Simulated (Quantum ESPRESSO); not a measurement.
**Li2O (Fm-3m): how pressure shifts the optical phonon**

Aim: the Grüneisen parameter and the pressure coefficient of an optical mode of Li2O (Fm-3m).

Calculated with Quantum ESPRESSO 7.5; DFT LDA, scalar-relativistic, plane waves, PseudoDojo norm-conserving pseudopotentials.

### 1. Set-up

It takes space group Fm-3m (No. 225, cubic). The conventional cell has a = 4.491 Å, b = 4.491 Å, c = 4.491 Å, α = 90.00°, β = 90.00°, γ = 90.00°. Li has 4 O at 1.94 Å nearest. Nearest to O lie 8 Li at 1.94 Å. Farther neighbours and most contacts between anions are not listed.

Structure file:

```cif
data_structure
_symmetry_space_group_name_H-M 'P 1'
_symmetry_Int_Tables_number 1
_cell_length_a 3.1757
_cell_length_b 3.1757
_cell_length_c 3.1757
_cell_angle_alpha 60.000
_cell_angle_beta 60.000
_cell_angle_gamma 60.000
_cell_volume 22.65
loop_
_atom_site_label
_atom_site_type_symbol
_atom_site_fract_x
_atom_site_fract_y
_atom_site_fract_z
_atom_site_occupancy
Li1 Li 0.75000 0.75000 0.75000 1
Li2 Li 0.25000 0.25000 0.25000 1
O3 O 0.00000 0.00000 0.00000 1
```

This is the cell after its relaxation at this level of theory, not the database cell from which that began.

### 2. Runs at several volumes

The relaxed cell is scaled uniformly; in this structure symmetry fixes all atoms, so nothing has to be relaxed anew. Each volume gets a ground state and a response at Γ. The mode followed is the highest one without the macroscopic field, of symmetry T2g; longitudinal polar modes lie higher. Cutoff 92 Ry, k mesh 8×8×8.

From the response at V/V₀ = 0.97:

The log of the run:

```text
[banners, grids, parts of the stress and lines that vanish by symmetry left out]
Program PHONON v.7.5
     Reading xml data from directory:

[...]
Exchange-correlation= PW
                           (   1   4   0   0   0   0   0)
[...]
kinetic-energy cut-off    =      92.0000  Ry
     charge density cut-off    =     368.0000  Ry
     convergence threshold     =      1.0E-18
[...]
Exchange-correlation= PW
                           (   1   4   0   0   0   0   0)
[...]
q = (   0.0000000   0.0000000   0.0000000 )
     49 Sym.Ops. (with q -> -q+G )
     G cutoff =  328.9564  (  17573 G-vectors)     FFT grid: ( 40, 40, 40)
     number of k points=    29
[...]
Mode symmetry, O_h (m-3m)  point group:
[...]
Dielectric constant
[...]
End of electric fields calculation
          Dielectric constant in cartesian axis
          (       2.892204858      -0.000000000      -0.000000000 )
          (      -0.000000000       2.892204858       0.000000000 )
          (      -0.000000000       0.000000000       2.892204858 )
          Effective charges (d Force / dE) in cartesian axis without acoustic sum rule applied (asr)
           atom    1  Li    Mean Z*:        0.88394
      Ex  (        0.88394        0.00000       -0.00000 )
      Ey  (        0.00000        0.88394       -0.00000 )
      Ez  (       -0.00000       -0.00000        0.88394 )
           atom    2  Li    Mean Z*:        0.88394
      Ex  (        0.88394       -0.00000        0.00000 )
      Ey  (       -0.00000        0.88394        0.00000 )
      Ez  (        0.00000        0.00000        0.88394 )
           atom    3  O     Mean Z*:       -1.76747
      Ex  (       -1.76747       -0.00000       -0.00000 )
      Ey  (       -0.00000       -1.76747        0.00000 )
      Ez  (       -0.00000        0.00000       -1.76747 )
          Effective charges Sum: Mean:        0.00040
[...]
Effective charges (d Force / dE) in cartesian axis with asr applied:
           atom    1  Li    Mean Z*:        0.88380
[...]
atom    2  Li    Mean Z*:        0.88380
[...]
atom    3  O     Mean Z*:       -1.76761
[...]
Representation #   1 modes #   1   2   3
[...]
End of self-consistent calculation
     Convergence has been achieved
     Representation #   2 modes #   4   5   6
[...]
End of self-consistent calculation
     Convergence has been achieved
     Representation #   3 modes #   7   8   9
[...]
End of self-consistent calculation
     Convergence has been achieved
[...]
Dielectric constant in cartesian axis
          (       2.892204858      -0.000000000      -0.000000000 )
          (      -0.000000000       2.892204858       0.000000000 )
          (      -0.000000000       0.000000000       2.892204858 )
          Effective charges (d Force / dE) in cartesian axis without acoustic sum rule applied (asr)
           atom    1  Li    Mean Z*:        0.88394
      Ex  (        0.88394        0.00000       -0.00000 )
      Ey  (        0.00000        0.88394       -0.00000 )
      Ez  (       -0.00000       -0.00000        0.88394 )
           atom    2  Li    Mean Z*:        0.88394
      Ex  (        0.88394       -0.00000        0.00000 )
      Ey  (       -0.00000        0.88394        0.00000 )
      Ez  (        0.00000        0.00000        0.88394 )
           atom    3  O     Mean Z*:       -1.76747
      Ex  (       -1.76747       -0.00000       -0.00000 )
      Ey  (       -0.00000       -1.76747        0.00000 )
      Ez  (       -0.00000        0.00000       -1.76747 )
          Effective charges Sum: Mean:        0.00040
[...]
Effective charges (d Force / dE) in cartesian axis with asr applied:
           atom    1  Li    Mean Z*:        0.88380
[...]
atom    2  Li    Mean Z*:        0.88380
[...]
atom    3  O     Mean Z*:       -1.76761
[...]
q = (    0.000000000   0.000000000   0.000000000 )
[...]
freq (    1) =       0.082483 [THz] =       2.751326 [cm-1]
     freq (    2) =       0.082483 [THz] =       2.751326 [cm-1]
     freq (    3) =       0.082483 [THz] =       2.751326 [cm-1]
     freq (    4) =      15.236908 [THz] =     508.248527 [cm-1]
     freq (    5) =      15.236908 [THz] =     508.248527 [cm-1]
     freq (    6) =      15.236908 [THz] =     508.248527 [cm-1]
     freq (    7) =      17.461634 [THz] =     582.457399 [cm-1]
     freq (    8) =      17.461634 [THz] =     582.457399 [cm-1]
     freq (    9) =      17.461634 [THz] =     582.457399 [cm-1]
[...]
Mode symmetry, O_h (m-3m)  point group:
     freq (   1-   3) =          2.8  [cm-1]   --> T_1u G_15  G_4- I
     freq (   4-   6) =        508.2  [cm-1]   --> T_1u G_15  G_4- I
     freq (   7-   9) =        582.5  [cm-1]   --> T_2g G_25' G_5+ R

   JOB DONE.
```

One volume, V/V₀ = 1, is held back as a test.

```tsv
V/V₀	volume (Å³/atom)	pressure (GPa)	ω (cm⁻¹)
0.97	7.322	3.05	582.46
1	7.549	0.00	held back
1.03	7.775	-2.63	544.36
```

### 3. The fit

The mode Grüneisen parameter is γ = −d ln ω / d ln V.

```tsv
ln(V/V₀)	ln ω
-0.0305	6.3673
0.0296	6.2996
```

A straight line through these points has the slope -1.127, so γ = 1.13; at V/V₀ = 1 it predicts ω = exp(6.3329 + 0.0000) = 562.80 cm⁻¹.

A parabola of pressure against ln V through V/V₀ = 0.97, 1 and 1.03 gives the bulk modulus B = −dP/d ln V = 94 GPa at V₀. With ω₀ from the fitted line the pressure coefficient follows as dω/dP = γ ω₀ / B = 1.13 × 562.8 / 94 = 6.72 cm⁻¹/GPa.

### 4. The run that was held back

The log of the run:

```text
[banners, grids, parts of the stress and lines that vanish by symmetry left out]
[banner, memory and clock lines left out]
Program PHONON v.7.5

[...]
Exchange-correlation= PW
                           (   1   4   0   0   0   0   0)
[...]
(   8 q-points):
[...]
kinetic-energy cut-off    =      92.0000  Ry
     charge density cut-off    =     368.0000  Ry
     convergence threshold     =      1.0E-18
[...]
Exchange-correlation= PW
                           (   1   4   0   0   0   0   0)
[...]
q = (   0.0000000   0.0000000   0.0000000 )
     49 Sym.Ops. (with q -> -q+G )
     G cutoff =  335.7045  (  18149 G-vectors)     FFT grid: ( 40, 40, 40)
     number of k points=    29
[...]
Mode symmetry, O_h (m-3m)  point group:
[...]
Dielectric constant
[...]
End of electric fields calculation
          Dielectric constant in cartesian axis
          (       2.896851366      -0.000000000      -0.000000000 )
          (      -0.000000000       2.896851366      -0.000000000 )
          (      -0.000000000      -0.000000000       2.896851366 )
          Effective charges (d Force / dE) in cartesian axis without acoustic sum rule applied (asr)
           atom    1  Li    Mean Z*:        0.88901
      Ex  (        0.88901       -0.00000       -0.00000 )
      Ey  (       -0.00000        0.88901        0.00000 )
      Ez  (       -0.00000        0.00000        0.88901 )
           atom    2  Li    Mean Z*:        0.88901
      Ex  (        0.88901       -0.00000       -0.00000 )
      Ey  (       -0.00000        0.88901        0.00000 )
[...]
freq (   1-   1) =        264.0  [cm-1]   --> B_1u X_2' M_2'
     freq (   2-   3) =        307.6  [cm-1]   --> E_g  X_5  M_5
     freq (   4-   5) =        386.3  [cm-1]   --> E_u  X_5' M_5'
     freq (   6-   6) =        488.7  [cm-1]   --> A_2u X_4' M_4'
     freq (   7-   8) =        619.8  [cm-1]   --> E_u  X_5' M_5'
     freq (   9-   9) =        756.8  [cm-1]   --> A_1g X_1  M_1
[...]
Mode symmetry, D_2d (-42m) point group:
[...]
Convergence has been achieved
[...]
Convergence has been achieved
[...]
Convergence has been achieved
     Representation #   4 mode #   4
[...]
Convergence has been achieved
     Representation #   5 mode #   5
[...]
Convergence has been achieved
     Representation #   6 modes #   6   7
[...]
End of self-consistent calculation
     Convergence has been achieved
     Representation #   7 modes #   8   9
[...]
End of self-consistent calculation
     Convergence has been achieved
[...]
q = (   -0.353553391  -0.707106781   0.000000000 )
[...]
freq (    1) =       8.450240 [THz] =     281.869667 [cm-1]
     freq (    2) =       8.728996 [THz] =     291.167975 [cm-1]
     freq (    3) =      11.859944 [THz] =     395.605161 [cm-1]
     freq (    4) =      13.282107 [THz] =     443.043405 [cm-1]
[...]
freq (    8) =      20.137954 [THz] =     671.729852 [cm-1]
     freq (    9) =      20.654849 [THz] =     688.971600 [cm-1]
[...]
Mode symmetry, D_2d (-42m) point group:
     freq (   1-   1) =        281.9  [cm-1]   --> B_1  X_2  W_1'
     freq (   2-   2) =        291.2  [cm-1]   --> A_2  X_4  W_2'
     freq (   3-   3) =        395.6  [cm-1]   --> B_2  X_3  W_2
     freq (   4-   5) =        443.0  [cm-1]   --> E    X_5  W_3
     freq (   6-   7) =        490.7  [cm-1]   --> E    X_5  W_3
     freq (   8-   8) =        671.7  [cm-1]   --> B_2  X_3  W_2
     freq (   9-   9) =        689.0  [cm-1]   --> A_1  X_1  W_1
```

It gives 562.82 cm⁻¹ against the predicted 562.80 cm⁻¹, a miss of 0.02 cm⁻¹.

### 5. Outcome

```yaml
mode_grueneisen_parameter: 1.127
bulk_modulus: 94.5 GPa
pressure_coefficient: 6.72 cm⁻¹/GPa
```

What this shows: The highest optical mode of Li2O (Fm-3m) without the LO-TO term stiffens by 6.72 cm⁻¹ a GPa near the relaxed volume, with γ = 1.13. The power law meets all 3 runs within 0.01 %. Such a coefficient turns a measured shift of this mode into a hydrostatic stress; uniaxial or biaxial stress splits the mode and needs deformation potentials. These are harmonic values at zero temperature for the structure held cubic, which a run at Γ can't show to be stable; the bulk modulus rests on three points.

Wall times in the study that this comes from, which may hold more runs than are used here (LDA, Li2O, 3 atoms, k-mesh 8×8×8, cutoff 92 Ry), all on 4 MPI ranks of Arm Neoverse V1, shared host:

| program | run | q-mesh | runs | wall time |
| --- | --- | --- | --- | --- |
| Quantum ESPRESSO's pw.x | SCF | – | 3 | 3.7 to 4.2 s each |
| Quantum ESPRESSO's ph.x | phonons by linear response | 4×4×4 | 1 | 28 min |
| Quantum ESPRESSO's ph.x | phonons by linear response | – | 2 | 63 to 66 s each |

Each time is that of one step. Some steps read the files of earlier runs, which need not all be listed here.

[Host names and launcher messages were left out of these logs when they were recorded.]

[Logs are printed without paths, hosts, clocks, repeated set-up lines and the standing remarks that a program may print on its own settings, such as how far it seeks lower states.]

[Hosts, paths, dates, database ids (printed as entryN), source tags and the programs' standing remarks are cut or masked in the printed files.]
